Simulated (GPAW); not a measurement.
BeSe (F-43m): how ε∞ follows the gap

The empty bands of BeSe (F-43m) are shifted up rigidly by Δ, and ε∞ is computed for each shift.

Cell: a, b, c = 3.585, 3.585, 3.585 Å (primitive vectors), 2 atoms.

Method: GPAW 26.7.0, PBE, RPA, k-mesh 12×12×12, local fields up to 50 eV, Lorentzian half width 0.15 eV.

Launch of the response step: `OMP_NUM_THREADS=1 python df.py`. The series took 67 s in all, its band step included, on 1 thread of Arm Neoverse V1, with other jobs on the host.

```tsv
Δ (eV)	ε∞
0.00	5.671
0.40	5.434
0.80	5.220
1.20	?
1.60	4.851
2.00	4.692
```

With one effective transition at E₀ and fixed dipole strength, ε∞ − 1 = A/(E₀ + Δ), so 1/(ε∞ − 1) is linear in Δ.

Working, on the rows shown:

| x = Δ (eV) | y = 1/(ε∞ − 1) |
| --- | --- |
| 0 | 0.214087 |
| 0.4 | 0.22553 |
| 0.8 | 0.236967 |
| 1.6 | 0.259673 |
| 2 | 0.270856 |

Means: x̄ = 0.96, ȳ = 0.24142. Σ(x − x̄)(y − ȳ) = 0.07815, Σ(x − x̄)² = 2.752. Slope = 0.07815 / 2.752 = 0.0284; intercept = ȳ − slope · x̄ = 0.21416. Turned back into ε∞, the line misses the rows shown by at most 0.0016.

Problem. Fill in the last column of the withheld row.

Solution. At x = 1.2 the line gives y = 0.24824, that is 5.028. The run gave 5.027, so the interpolation is off by 0.0014, 0.1 % of the range in the table.

Refitted with all rows, the slope is 0.0284 and the intercept 0.21417. These give E₀ = intercept/slope = 7.5 eV, far above the least direct gap of 4.70 eV: most of the screening comes from transitions well over the edge. Over the first step ε∞ falls by 10 % per eV. The cell comes from an older database entry, whose edges can be off by a per cent or so. Excitons are left out; PBE gaps are as a rule too small. The values come from a sum over the points of one k-mesh and carry its error, which grows as the direct gap shrinks. The local-field cutoff holds few shells of reciprocal vectors for this small cell, so ε∞ can read a few per cent high. Spin-orbit coupling is left out.

[Logs are printed without paths, hosts, clocks, repeated set-up lines and the standing remarks that a program may print on its own settings, such as how far it seeks lower states.]
